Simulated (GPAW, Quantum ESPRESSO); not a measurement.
**AlWO4 (Cmmm): the O K absorption edge**

Do two independent programs agree on the O K edge of AlWO4 (Cmmm)? The same cell and functional are run with XSpectra and with GPAW.

Program: Quantum ESPRESSO 7.5. Level of theory: core-hole supercells, plane-wave PAW LDA, without spin-orbit coupling (first program; GPAW 26.7.0 follows as the second). Results are calculated unless marked as measured.

## (1) Starting point

The structure is orthorhombic, space group Cmmm (No. 65). Conventional cell: a = 6.343 Å, b = 6.643 Å, c = 2.822 Å, α = 90.00°, β = 90.00°, γ = 90.00°. Nearest to W lie 6 O at 1.91 to 2.01 Å. Nearest to Al lie 6 O at 1.89 Å. Nearest to O lie 1 Al at 1.89 Å and 2 W at 2.01 Å. Nearest to O lie 2 Al at 1.89 Å and 1 W at 1.91 Å. Farther neighbours and most contacts between anions are not listed.

## (2) The field without a hole (Quantum ESPRESSO)

The ground state comes first: it tells whether the system has a gap, which decides how the excited electron is treated.

The PAW data sets are made with ld1.x, with reconstruction data.

scf.in

```
&control
   calculation='scf', prefix='x', pseudo_dir='../pp', outdir='tmp', tprnfor=.true.
/
&system
   ibrav=0, nat=6, ntyp=4, nbnd=25
   ecutwfc=50, ecutrho=410
   occupations='smearing', smearing='mv', degauss=0.015
/
&electrons
   conv_thr=6.0e-08, electron_maxstep=120
   mixing_beta=0.5
/
ATOMIC_SPECIES
W 1.0 W.lda-spn-kjpaw.UPF
Al 1.0 Al.lda-nl-kjpaw.UPF
O3 1.0 O.lda-n-kjpaw.UPF
O 1.0 O.lda-n-kjpaw.UPF
CELL_PARAMETERS angstrom
  3.17173431 -3.32172528 0.00000000
  3.17173431 3.32172528 0.00000000
  0.00000000 0.00000000 2.82216346
ATOMIC_POSITIONS crystal
W    0.00000000 0.00000000 0.50000000
Al   0.50000000 0.50000000 0.00000000
O3   0.21529261 0.78470739 0.00000000
O    0.78470739 0.21529261 0.00000000
O    0.69829635 0.69829635 0.50000000
O    0.30170365 0.30170365 0.50000000
K_POINTS automatic
6 6 9 0 0 0
```

Run with:

```
> OMP_NUM_THREADS=1 mpirun --oversubscribe --bind-to none -np 4 pw.x -nk 4 -in scf.in > scf.out
```

The log of the run:

```text
     [... banner and references ...]
using ibrav=0 with symmetry is DISCOURAGED, use correct ibrav instead

     G-vector sticks info
     --------------------

     Using Slab Decomposition

     bravais-lattice index     =            0
     lattice parameter (alat)  =       8.6791  a.u.
     unit-cell volume          =     401.3001 (a.u.)^3
     number of atoms/cell      =            6
     number of atomic types    =            4
     number of electrons       =        41.00
     number of Kohn-Sham states=           25
     kinetic-energy cutoff     =      50.0000  Ry
     charge density cutoff     =     410.0000  Ry
     scf convergence threshold =      6.0E-08
     mixing beta               =       0.5000
     number of iterations used =            8  plain     mixing
     Exchange-correlation= SLA  PZ   NOGX NOGC
                           (   1   1   0   0   0   0   0)

     celldm(1)=   8.679123  celldm(2)=   0.000000  celldm(3)=   0.000000
     celldm(4)=   0.000000  celldm(5)=   0.000000  celldm(6)=   0.000000

     crystal axes: (cart. coord. in units of alat)
               a(1) = (   0.690589  -0.723247   0.000000 )
               a(2) = (   0.690589   0.723247   0.000000 )
               a(3) = (   0.000000   0.000000   0.614476 )

     reciprocal axes: (cart. coord. in units 2 pi/alat)
               b(1) = (  0.724019 -0.691327  0.000000 )
               b(2) = (  0.724019  0.691327 -0.000000 )
               b(3) = ( -0.000000  0.000000  1.627402 )

     ../pp/W.lda-spn-kjpaw.UPF
     Pseudo is Projector augmented-wave + core cor, Zval = 14.0
     Shape of augmentation charge: PSQ
     Using radial grid of 1273 points,  6 beta functions with:
                l(1) =   0
                l(2) =   0
                l(3) =   1
                l(4) =   1
                l(5) =   2
[...]
Q(r) pseudized with 0 coefficients

     PseudoPot. #2 for Al:     Pseudo is Projector augmented-wave + core cor, Zval =  3.0

     ../pp/O.lda-n-kjpaw.UPF
     Pseudo is Projector augmented-wave + core cor, Zval =  6.0
     Shape of augmentation charge: PSQ
     Using radial grid of 1095 points,  4 beta functions with:
[...]
Q(r) pseudized with 0 coefficients

     ../pp/O.lda-n-kjpaw.UPF
     Pseudo is Projector augmented-wave + core cor, Zval =  6.0
     Shape of augmentation charge: PSQ
     Using radial grid of 1095 points,  4 beta functions with:
[...]
l(2) =   0
                l(3) =   1
                l(4) =   1
     Q(r) pseudized with 0 coefficients

     atomic species   valence    mass     pseudopotential
     W                14.00     1.00000     W ( 1.00)
     Al                3.00     1.00000     Al( 1.00)
     O3                6.00     1.00000     O ( 1.00)
     O                 6.00     1.00000     O ( 1.00)

      4 Sym. Ops. (no inversion) found

   Cartesian axes

     site n.     atom                  positions (alat units)
         1        W      tau(   1) = (   0.0000000   0.0000000   0.3072382  )
         2        Al     tau(   2) = (   0.6905893   0.0000000   0.0000000  )
         3        O3     tau(   3) = (   0.6905893   0.4118276   0.0000000  )
         4        O      tau(   4) = (   0.6905893  -0.4118276   0.0000000  )
         5        O      tau(   5) = (   0.9644719  -0.0000000   0.3072382  )
         6        O      tau(   6) = (   0.4167066   0.0000000   0.3072382  )

     number of k points=    65  Marzari-Vanderbilt smearing, width (Ry)=  0.0150
                       cart. coord. in units 2pi/alat
        k(    1) = (   0.0000000   0.0000000   0.0000000), wk =   0.0061728
        k(    2) = (   0.0000000   0.0000000   0.1808224), wk =   0.0123457
        k(    3) = (   0.0000000   0.0000000   0.3616449), wk =   0.0123457
        k(    4) = (   0.0000000   0.0000000   0.5424673), wk =   0.0123457
[...]
iteration # 13     ecut=    50.00 Ry     beta= 0.50
     Davidson diagonalization with overlap
     ethr =  5.11E-10,  avg # of iterations =  3.9

     End of self-consistent calculation

          k = 0.0000 0.0000 0.0000 (  2403 PWs)   bands (ev):

   -64.5429 -29.0029 -28.5756 -28.3762  -9.4966  -7.5846  -7.1583  -7.0908
     1.8428   3.8372   3.8993   5.1561   5.4084   6.7341   6.9640   7.1524
     8.6566   8.8359   8.8662   9.6861   9.9864  13.0346  13.3401  15.8335
    16.7172

          k = 0.0000 0.0000 0.1808 (  2402 PWs)   bands (ev):

   -64.5379 -28.9945 -28.5583 -28.4723  -9.3559  -7.5110  -7.2397  -7.0396
     2.0269   3.9990   4.0402   4.4899   6.2127   6.4177   6.4214   7.0160
[...]
16.5400

          k = 0.0000 0.0000 0.3616 (  2384 PWs)   bands (ev):

[...]
17.8655

          k = 0.0000 0.0000 0.5425 (  2404 PWs)   bands (ev):

[...]
17.0413

          k = 0.0000 0.0000 0.7233 (  2404 PWs)   bands (ev):

[...]
17.4672

[...]
k =-0.3620-0.3457 0.0000 (  2372 PWs)   bands (ev):

[...]
k =-0.3620-0.3457 0.1808 (  2394 PWs)   bands (ev):

[...]
k =-0.3620-0.3457 0.3616 (  2396 PWs)   bands (ev):

[...]
k =-0.3620-0.3457 0.5425 (  2400 PWs)   bands (ev):

[...]
k =-0.3620-0.3457 0.7233 (  2398 PWs)   bands (ev):

[...]
k = 0.0000-0.2304 0.0000 (  2396 PWs)   bands (ev):

[...]
k = 0.0000-0.2304 0.1808 (  2394 PWs)   bands (ev):

[...]
k = 0.0000-0.2304 0.3616 (  2402 PWs)   bands (ev):

[...]
k = 0.0000-0.2304 0.5425 (  2391 PWs)   bands (ev):

[...]
k = 0.0000-0.2304 0.7233 (  2404 PWs)   bands (ev):

[...]
k = 0.4827 0.0000 0.3616 (  2386 PWs)   bands (ev):

[...]
k = 0.4827 0.0000 0.5425 (  2408 PWs)   bands (ev):

[...]
k = 0.4827 0.0000 0.7233 (  2413 PWs)   bands (ev):

[...]
k =-0.0000-0.4609 0.3616 (  2395 PWs)   bands (ev):

[...]
k =-0.0000-0.4609 0.5425 (  2417 PWs)   bands (ev):

[...]
k =-0.0000-0.4609 0.7233 (  2405 PWs)   bands (ev):

[...]
k =-0.7240 0.0000 0.0000 (  2372 PWs)   bands (ev):

[...]
k =-0.7240 0.0000 0.1808 (  2392 PWs)   bands (ev):

[...]
k =-0.7240 0.0000 0.3616 (  2412 PWs)   bands (ev):

[...]
16.7571

          k =-0.7240 0.0000 0.5425 (  2414 PWs)   bands (ev):

[...]
17.4423

          k =-0.7240 0.0000 0.7233 (  2404 PWs)   bands (ev):

   -64.5011 -29.1334 -28.9349 -28.4328  -7.9981  -7.9641  -7.0195  -6.7163
     2.8532   2.9936   3.1711   4.3593   4.6081   5.2844   7.3483   7.4591
     7.8165   8.3171   8.3425   8.8654  11.6780  12.4187  14.2631  17.1875
    17.9106

     the Fermi energy is    11.7732 ev

!    total energy              =    -942.60414864 Ry
     total all-electron energy =    -33349.990811 Ry
     estimated scf accuracy    <       0.00000001 Ry
     smearing contrib. (-TS)   =      -0.00137846 Ry
     internal energy E=F+TS    =    -942.60277017 Ry

     The total energy is F=E-TS. E is the sum of the following terms:
     one-electron contribution =     -74.69040590 Ry
     hartree contribution      =      63.66054033 Ry
     xc contribution           =     -72.09601496 Ry
     ewald contribution        =    -204.65702537 Ry
     one-center paw contrib.   =    -654.81986428 Ry

     convergence has been achieved in  13 iterations

     Forces acting on atoms (cartesian axes, Ry/au):

     atom    1 type  1   force =     0.00000000   -0.00007142    0.00000000
     atom    2 type  2   force =     0.00000000    0.00001240    0.00000000
     atom    3 type  3   force =     0.00000000    0.02268072    0.00000000
     atom    4 type  4   force =    -0.00000000   -0.02264638    0.00000000
     atom    5 type  4   force =     0.02021681    0.00001234    0.00000000
     atom    6 type  4   force =    -0.02021681    0.00001234    0.00000000

     Total force =     0.042950     Total SCF correction =     0.000394

     XML data file, charge density, pseudopotentials, collected wavefunctions

=------------------------------------------------------------------------------=
   JOB DONE.
=------------------------------------------------------------------------------=
```

The job ended after 25 s (4 MPI ranks of Arm Neoverse V1, shared host; peak memory 0.14 GiB; 98 s of CPU time).

Absorbing atoms carry a label of their own (element plus a letter or digit), as the spectrum program needs them as separate species.

The mesh shows no gap, so the system is treated as a metal and the core electron is put at the Fermi level (neutral cell).

## (3) Spectrum without a core hole, O atom 3 (Quantum ESPRESSO)

Without a hole the spectrum is the empty density of states of the right symmetry on the absorber, weighted by matrix elements. It needs only the small cell and serves as the baseline.

The absorber has 1 Al at 1.89 Å and 2 W at 2.01 Å (distorted trigonal planar, site symmetry m2m).

xspectra.in

```
&input_xspectra
   calculation='xanes_dipole', edge='K'
   prefix='x', outdir='tmp', xiabs=3, xe0=11.7732
   xonly_plot=.false., x_save_file='xanes.sav'
   xniter=3000, xcheck_conv=20, xerror=0.005
   xcoordcrys=.false., xepsilon(1)=1, xepsilon(2)=0, xepsilon(3)=0
/
&plot
   xnepoint=413, xemin=-10, xemax=45, terminator=.true., cut_occ_states=.true.
   xgamma=0.4
/
&pseudos
   filecore='../O.wfc'
/
&cut_occ
   cut_desmooth=0.1, cut_stepl=0.05, cut_stepu=0.05, cut_ierror=1e-5
/
7 7 10 0 0 0
```

Run with:

```
> OMP_NUM_THREADS=1 mpirun --oversubscribe --bind-to none -np 4 xspectra.x -nk 4 -in xspectra.in > xspectra.out
```

The log of the run:

```text
     [... banner and references ...]
Reading input_file

     calculation: xanes_dipole

     xepsilon  [cartesian coordinates]:   1.000000   0.000000   0.000000

     xonly_plot: FALSE
        => complete calculation: Lanczos + spectrum plot

     filecore (core-wavefunction file): ../O.wfc

     main plot parameters:
        cut_occ_states: TRUE
        gamma_mode:  constant
        -> using xgamma [eV]:  0.40
        xemin [eV]: -10.00
        xemax [eV]:  45.00
        xnepoint:  413
        xe0 [eV]:  11.773200 (energy zero read in input file)

[...]
Results of STEP 1 successfully written in x_save_file
     x_save_file name:
     ->  xanes.sav
     x_save_file version:  2

     ... End STEP 1 ...

     ... Begin STEP 2 ...

     The spectrum is calculated using the following parameters:
        xe0 [eV]:   11.7732
        the occupied states are elimintate from the spectrum
        xemin [eV]: -10.00
        xemax [eV]:  45.00
        xnepoint:  413
        constant broadening parameter [eV]:    0.400
        Core level energy [eV]:  -543.1
         (from electron binding energy of neutral atoms in X-ray data booklet)

     Cross-section successfully written in xanes.dat

     ... End STEP 2 ...

                                END JOB XSpectra
```

Run time: 3.2 min. Hardware: 4 MPI ranks; peak memory 0.12 GiB; 13 min of CPU time.

The O K spectrum, O atom 3, no core hole (energy from the energy zero of the input (xe0, at the border of filled and empty states); intensity scaled to a mean of 1 over the first 20 eV; the points at xe0, where the cut of filled states can leave a spike, are interpolated; polarised curves are means over the symmetry-equivalent atoms):

| E (eV) | isotropic | ε ∥ x | ε ∥ y | ε ∥ z |
| --- | --- | --- | --- | --- |
| -2.00 | 0.06 | 0.11 | 0.04 | 0.04 |
| -1.25 | 0.11 | 0.21 | 0.05 | 0.06 |
| -0.50 | 0.25 | 0.57 | 0.09 | 0.09 |
| 0.25 | 0.87 | 2.09 | 0.26 | 0.25 |
| 1.00 | 1.11 | 2.25 | 0.55 | 0.54 |
| 1.75 | 0.93 | 1.97 | 0.33 | 0.49 |
| 2.50 | 0.50 | 0.70 | 0.23 | 0.56 |
| 3.25 | 0.29 | 0.25 | 0.19 | 0.42 |
| 4.00 | 0.44 | 0.17 | 0.38 | 0.75 |
| 4.75 | 1.39 | 0.20 | 1.24 | 2.72 |
| 5.50 | 1.33 | 0.20 | 1.88 | 1.89 |
| 6.25 | 0.95 | 0.25 | 1.10 | 1.50 |
| 7.00 | 0.77 | 0.51 | 0.97 | 0.84 |
| 7.75 | 0.83 | 0.93 | 0.92 | 0.64 |
| 8.50 | 0.84 | 0.91 | 0.98 | 0.64 |
| 9.25 | 1.06 | 0.85 | 1.60 | 0.72 |
| 10.00 | 1.46 | 1.07 | 2.02 | 1.30 |
| 10.75 | 1.39 | 1.37 | 1.44 | 1.35 |
| 11.50 | 1.99 | 1.96 | 2.01 | 2.01 |
| 12.25 | 2.72 | 2.26 | 3.46 | 2.44 |
| 13.00 | 1.89 | 1.11 | 3.10 | 1.45 |
| 13.75 | 1.14 | 0.65 | 1.46 | 1.31 |
| 14.50 | 0.98 | 0.65 | 0.70 | 1.58 |
| 15.25 | 0.78 | 0.82 | 0.43 | 1.10 |
| 16.00 | 0.58 | 0.67 | 0.39 | 0.69 |
| 16.75 | 0.50 | 0.42 | 0.41 | 0.66 |
| 17.50 | 0.46 | 0.36 | 0.41 | 0.62 |
| 18.25 | 0.47 | 0.46 | 0.50 | 0.46 |
| 19.00 | 0.61 | 0.64 | 0.74 | 0.44 |
| 19.75 | 0.61 | 0.76 | 0.64 | 0.45 |
| 20.50 | 0.56 | 0.74 | 0.47 | 0.48 |
| 21.25 | 0.55 | 0.84 | 0.37 | 0.45 |
| 22.00 | 0.55 | 0.96 | 0.32 | 0.37 |
| 22.75 | 0.60 | 1.11 | 0.35 | 0.33 |
| 23.50 | 0.47 | 0.62 | 0.42 | 0.35 |
| 24.25 | 0.39 | 0.47 | 0.38 | 0.30 |
| 25.00 | 0.37 | 0.37 | 0.47 | 0.27 |
| 25.75 | 0.39 | 0.31 | 0.58 | 0.30 |
| 26.50 | 0.45 | 0.28 | 0.78 | 0.28 |
| 27.25 | 0.49 | 0.32 | 0.88 | 0.27 |
| 28.00 | 0.42 | 0.33 | 0.70 | 0.23 |
| 28.75 | 0.41 | 0.42 | 0.57 | 0.24 |
| 29.50 | 0.45 | 0.50 | 0.54 | 0.32 |
| 30.25 | 0.57 | 0.62 | 0.64 | 0.46 |
| 31.00 | 0.69 | 0.59 | 0.93 | 0.57 |
| 31.75 | 0.91 | 0.65 | 1.29 | 0.80 |

Main maxima below 24 eV (height): 0.8 eV (1.16), 5.0 eV (1.57), 9.9 eV (1.46), 12.2 eV (2.74), 19.4 eV (0.63) and 22.7 eV (0.60). A K edge sees empty p states; the first features are O p mixed into the empty d states of the W neighbours, and the broad ones above probably into the cations' higher empty bands.

## (4) Another broadening

The final state's lifetime shortens with energy, so measured features broaden above the edge; the saved Lanczos coefficients are redrawn with a width that grows.

xspectra_plot.in

```
&input_xspectra
   calculation='xanes_dipole', edge='K'
   prefix='x', outdir='tmp', xiabs=3, xe0=11.7732
   xonly_plot=.true., x_save_file='xanes.sav'
   xniter=3000, xcheck_conv=20, xerror=0.005
   xcoordcrys=.false., xepsilon(1)=1, xepsilon(2)=0, xepsilon(3)=0
/
&plot
   xnepoint=413, xemin=-10, xemax=45, terminator=.true., cut_occ_states=.true.
   gamma_mode='variable', gamma_energy(1)=4, gamma_energy(2)=25, gamma_value(1)=0.3, gamma_value(2)=2.5
/
&pseudos
   filecore='../O.wfc'
/
&cut_occ
   cut_desmooth=0.1, cut_stepl=0.05, cut_stepu=0.05, cut_ierror=1e-5
/
7 7 10 0 0 0
```

Run with:

```
> OMP_NUM_THREADS=1 xspectra.x -in xspectra_plot.in > xspectra_plot.out
```

The log of the run:

```text
     [... banner and references ...]
Reading input_file
     -------------------------------------------------------------------------

     calculation: xanes_dipole

     xonly_plot: TRUE
        => only the spectrum plot

     main plot parameters:
        cut_occ_states: TRUE
        gamma_mode:  variable
        -> first, constant up to point ( 4.00, 0.30) [eV]
        -> then, linear up to point (25.00, 2.50) [eV]
        -> finally, constant up to xemax
        xemin [eV]: -10.00
        xemax [eV]:  45.00
        xnepoint:  413
[...]
xemin [eV]: -10.00
        xemax [eV]:  45.00
        xnepoint:  413
        energy-dependent broadening parameter:
         -> first, constant up to point ( 4.00, 0.30) [eV]
         -> then, linear up to point (25.00, 2.50) [eV]
         -> finally, constant up to xemax
        Core level energy [eV]:  -543.1
         (from electron binding energy of neutral atoms in X-ray data booklet)

     Cross-section successfully written in xanes.dat

     -------------------------------------------------------------------------
                                END JOB XSpectra
     -------------------------------------------------------------------------
[key lines of the parts left out:]
Fermi level [eV]:  12.1324
```

Wall time 17 s (1 MPI rank); peak memory 0.08 GiB.

With a Lorentzian half width 0.3 eV up to 4 eV, rising linearly to 2.5 eV at 25 eV, the maxima are 0.8 eV (1.31), 5.0 eV (1.61) and 12.0 eV (1.87).

## (5) Reference energy of the supercell (Quantum ESPRESSO)

The photon energy needs a difference of total energies, so the cell and mesh of the coming hole run are first run without a hole.

scf.in

```
&control
   calculation='scf', prefix='x', pseudo_dir='../pp', outdir='tmp', tprnfor=.true.
/
&system
   ibrav=0, nat=12, ntyp=3, nbnd=50
   ecutwfc=50, ecutrho=410
   occupations='smearing', smearing='mv', degauss=0.015
/
&electrons
   conv_thr=1.2e-07, electron_maxstep=120
   mixing_beta=0.5
/
ATOMIC_SPECIES
W 1.0 W.lda-spn-kjpaw.UPF
Al 1.0 Al.lda-nl-kjpaw.UPF
O 1.0 O.lda-n-kjpaw.UPF
CELL_PARAMETERS angstrom
  3.17173431 -3.32172528 2.82216346
  3.17173431 3.32172528 2.82216346
  -3.17173431 3.32172528 2.82216346
ATOMIC_POSITIONS crystal
W    0.25000000 0.00000000 0.25000000
W    0.75000000 0.00000000 0.75000000
Al   0.00000000 0.50000000 0.50000000
Al   0.50000000 0.50000000 0.00000000
O    0.71529261 0.78470739 0.50000000
O    0.21529261 0.78470739 0.00000000
O    0.28470739 0.21529261 0.50000000
O    0.78470739 0.21529261 0.00000000
O    0.25000000 0.69829635 0.55170365
O    0.75000000 0.69829635 0.05170365
O    0.25000000 0.30170365 0.94829635
O    0.75000000 0.30170365 0.44829635
K_POINTS automatic
6 6 6 0 0 0
```

Run with:

```
> OMP_NUM_THREADS=1 mpirun --oversubscribe --bind-to none -np 4 pw.x -nk 4 -in scf.in > scf.out
```

The log of the run:

```text
     [... banner and references ...]
[banner, memory and clock lines left out]
Found identity + ( -0.5000  0.0000  0.5000) symmetry
     This is a supercell, fractional translations are disabled
     using ibrav=0 with symmetry is DISCOURAGED, use correct ibrav instead

     G-vector sticks info

     bravais-lattice index     =            0
     lattice parameter (alat)  =      10.1867  a.u.
     unit-cell volume          =     802.6002 (a.u.)^3
[...]
atom    1 type  1   force =     0.00000000   -0.00000000    0.00009999
     atom    2 type  1   force =    -0.00000000    0.00000000   -0.00009999
     atom    3 type  2   force =     0.00000000    0.00000000   -0.00000000
[...]
atom   11 type  3   force =    -0.01837985   -0.00000000   -0.00000088
     atom   12 type  3   force =    -0.01837985   -0.00000000    0.00000088

     Total force =     0.059175     Total SCF correction =     0.000281

     XML data file, charge density, pseudopotentials, collected wavefunctions
[key lines of the parts left out:]
!    total energy              =   -1885.21163804 Ry
the Fermi energy is    11.8472 ev
convergence has been achieved in  13 iterations
```

Elapsed: 96 s, on 4 MPI ranks; peak memory 0.26 GiB; 6.4 min of CPU time.

Reference energy: -907499.527 eV with the cores included.

[end of part 1 of 5]

[Banner, clock and machine lines of the logs are left out without a mark of their own.]

[Logs are printed without paths, hosts, clocks, repeated set-up lines and the standing remarks that a program may print on its own settings, such as how far it seeks lower states.]

[Hosts, paths, dates, database ids (printed as entryN), source tags and the programs' standing remarks are cut or masked in the printed files.]

[Lists of maxima count a maximum above −3 eV only where it reaches 4 % of the highest in the window and stands out from its surroundings by 2 % of it (1.5 % where it reaches 55 %); shoulders and weaker maxima are passed over, and of the rest the first, up to two pre-edge ones and the few strongest are named.]
